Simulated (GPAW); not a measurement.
# Si2Mo: convergence and level of theory in optics, part 2 of 2

Aim: to see which settings the spectrum of Si2Mo depends on, and what each costs. The cell comes from an older database entry, whose edges can differ from later determinations, mostly by under a per cent.

GPAW 26.7.0; DFT, PBE, plane-wave PAW (GPAW data sets), scalar-relativistic, RPA, optical limit.

So far. Step 4 (Dielectric function, RPA): The most distinct maxima of the Im ε (E ∥ x) lie at 4.02 and 5.61 eV, the highest at 4.02 eV. Step 5 (ALDA kernel): The centre of weight of the strongest loss peak goes from 21.2 to 21.1 eV, at about the same cost with the bands' step included (this step alone took 84 s, against 82 s). The two runs hold different numbers of directions, so their times don't compare closely.

The database entry behind the starting cell is an old determination (1927), so it need not match the best structure at ambient conditions.

### 7. Fewer bands (continued)

The runs together. Im ε against photon energy; read off at these points:

```tsv
photon energy (eV)	base run	fewer bands
1.0	4.05	4.04
2.0	5.21	5.17
3.0	13.9	13.7
4.0	29.6	29.3
5.0	20.5	20.5
5.6	24.6	24.7
6.0	21.9	22.1
7.0	11.2	11.4
8.0	5.97	6.05
9.0	4.10	4.03
10.0	2.31	2.09
11.0	1.58	1.15
12.0	1.28	0.750
13.0	0.836	-
14.0	0.675	-
15.0	0.415	-
16.0	0.306	-
17.0	0.243	-
18.0	0.176	-
19.0	0.161	-
20.0	0.135	-
21.0	0.124	-
22.0	0.121	-
23.0	0.0992	-
24.0	0.0914	-
```

### 8. Coarser mesh, 12×12×12

A change of the response mesh tests the sum over the zone.

This step: DFT, PBE, plane-wave PAW (GPAW data sets), scalar-relativistic, bands at fixed density (GPAW 26.7.0).

File nscf.py:

```python
from ase.dft.bandgap import bandgap
from gpaw import GPAW, FermiDirac

calc = GPAW('gs.gpw').fixed_density(kpts={'size': (12, 12, 12), 'gamma': True}, nbands=39, convergence={'bands': 33},
                                    occupations=FermiDirac(0.05), txt='nscf.txt')
print('gap (eV)', bandgap(calc, output=None)[0])
print('direct gap (eV)', bandgap(calc, direct=True, output=None)[0])
print('top band over the Fermi level (eV)', min(calc.get_eigenvalues(kpt=k)[32] for k in range(len(calc.get_ibz_k_points()))) - calc.get_fermi_level())
calc.write('full.gpw', mode='all')
```

The run is started by

```sh
> OMP_NUM_THREADS=1 python nscf.py
```

Numbers of over 12 decimals in the logs are rounded to 6 here.

Log:

```text
Diagonalizing LCAO Hamiltonian
Converting LCAO to pw mode
convergence criteria:
- Maximum integral of absolute [eigenst]ate change: 4e-08 eV^2 / valence electron
maximum number of iterations: 150

SCF iterations
|iter     |      energy | eigst |  dens |
|iter:   1||             | +3.04 |       |
|iter:   2||             | +1.44 |       |
|iter:   3||             | +0.53 |       |
[...]
|iter:  16||             | -6.84 |       |
|iter:  17||             | -7.34 |       |
|iter:  18||             | -7.73c|       |
SCF steps: 18
  __  _  _
 | _ |_)|_||  |
 |__||  | ||/\| - 26.7.0

Versions:
  Python: 3.12.14
  ASE:    3.29.0
  Numpy:  2.5.5
  Scipy:  1.18.1
  Libxc:  7.0.0

Input parameters:
  mode=PW(ecut=400.0),
  convergence={'bands': 33},
  gpts=array([21, 21, 21]),
  kpts=MonkhorstPack(size=(12, 12, 12), gamma=True),
  maxiter=150,
  nbands=39,
  occupations=Occupations(name='fermi-dirac', width=0.05, fixmagmom=False),
  parallel={},
  xc=XC(name='PBE')

--- standard output ---
gap (eV) 0.0
direct gap (eV) 0.0
top band over the Fermi level (eV) 25.254403
```

Wall time 2.9 min (1 thread of Arm Neoverse V2, shared host); peak memory 0.25 GiB.

### 9. Dielectric function on the coarser mesh, 12×12×12

The spectrum is a sum over the zone, so the mesh is the first thing to converge.

This step: DFT, PBE, plane-wave PAW (GPAW data sets), scalar-relativistic, RPA, optical limit (GPAW 26.7.0).

File df.py:

```python
from gpaw.response.df import DielectricFunction

df = DielectricFunction('full.gpw', frequencies={'type': 'nonlinear', 'domega0': 0.03, 'omega2': 8},
                        ecut=80,
                        eta=0.1,
                        nbands=33,
                        rate=0.03,
                        txt='df.txt')
for direction in ['x']:
    df.get_dielectric_function(xc='RPA', direction=direction, filename=f'df_{direction}.csv')
```

The run is started by

```sh
> OMP_NUM_THREADS=1 python df.py
```

Log:

```text
Using integrator: PointIntegrator
NonLinearFrequencyDescriptor(from 0.000 to 91.912 eV, 533 points)
Nonperiodic BCs:  [False False False]
Using integrator: PointIntegrator
NonLinearFrequencyDescriptor(from 0.000 to 91.912 eV, 533 points)
Nonperiodic BCs:  [False False False]
Using integrator: PointIntegrator

Calculating chi0 body with:
    Ground state adapter containing:
    Number of spins: 1
    Number of kpoints: 1728
    Number of irreducible kpoints: 163
    Number of completely occupied states: 8
    Number of partially occupied states: 13

[...]
Integral kind: spectral function wings

Calculating drude chi0 with:
    Number of frequency points:533
    Plasma frequency decay rate: 0.03 eV

    Ground state adapter containing:
    Number of spins: 1
    Number of kpoints: 1728
    Number of irreducible kpoints: 163
    Number of completely occupied states: 8
    Number of partially occupied states: 13

Symmetries of q_c:
    Direct symmetries (Uq -> q): 16
    Indirect symmetries (TUq -> q): 0
In total 16 allowed symmetries.

163 groups of equivalent kpoints. 90.567130% reduction.

Integral kind: intraband
Plasma frequency:
[[1.98-0.j 0.  +0.j 0.  +0.j]
 [0.  +0.j 1.98-0.j 0.  -0.j]
 [0.  +0.j 0.  +0.j 2.34+0.j]]
```

The job ended after 28 s (1 thread; peak memory 0.38 GiB).

Read-outs, printed or worked out from the files:

- centre of weight of the strongest loss peak in the window: 21.16 eV

The sum runs over mesh points 0.23 Å⁻¹ apart with no interpolation, so peaks are partly noise of the mesh, and the Drude plasma energy, a sum over the Fermi surface, isn't converged.

The Im ε has structure finer than the step of the table below, so its rows give means over 1 eV, whole bins alone (the curve runs from 0.305 to 25.0 eV). Peaks (eV: height): base run 4.0: 29.6, 5.6: 24.6; dielectric function on the coarser mesh, 12×12×12 4.0: 31.6, 5.7: 25.4.

The runs together. Im ε against photon energy; means over each step:

```tsv
photon energy (eV)	base run	dielectric function on the coarser mesh, 12×12×12
1	4.23	4.15
2	6.68	6.71
3	14.3	14.0
4	25.2	25.2
5	21.3	21.4
6	21.0	21.2
7	11.3	11.2
8	6.02	5.88
9	3.87	3.87
10	2.30	2.28
11	1.55	1.53
12	1.23	1.29
13	0.866	0.851
14	0.665	0.654
15	0.433	0.448
16	0.309	0.307
17	0.236	0.235
18	0.177	0.169
19	0.156	0.162
20	0.134	0.134
21	0.124	0.120
22	0.122	0.120
23	0.101	0.106
24	0.0894	0.0871
```

The centre of weight of the strongest loss peak stays at 21.2 eV, in 35 % of the base run's time with the bands' step included (this step alone took 28 s, against 82 s). The two runs hold different numbers of directions, so their times don't compare closely.

### 10. Summary of results

```json
{"centre of weight of the strongest loss peak in the window, first axis": "21.2 eV"}
```

In words: The centre of weight of the loss peak changes by under 1 % in “ALDA kernel” and “dielectric function on the coarser mesh, 12×12×12”. The carriers' damping of 0.03 eV is typed, not computed; it shapes the response at the lowest energies. The curves end at 25 eV, about where the summed bands run out. In this version of GPAW the matrix elements of the optical limit are incomplete, which can lower ε − 1 by up to a tenth where first-row anions or d states rule, and shift it by more in d metals. GPAW's carrier term has the form −ωp²/(ω + i·rate)², which damps like twice the rate and fails at low energy, so the curves leave the lowest energies out. In the base run the sum runs over mesh points 0.15 Å⁻¹ apart with no interpolation, so peaks are partly noise of the mesh, and the Drude plasma energy, a sum over the Fermi surface, isn't converged.

[Machine, clock and banner lines and Python warnings are left out of the logs.]

[Logs are printed without paths, hosts, clocks, repeated set-up lines and the standing remarks that a program may print on its own settings, such as how far it seeks lower states.]

[Hosts, paths, dates, database ids (printed as entryN), source tags and the programs' standing remarks are cut or masked in the printed files.]
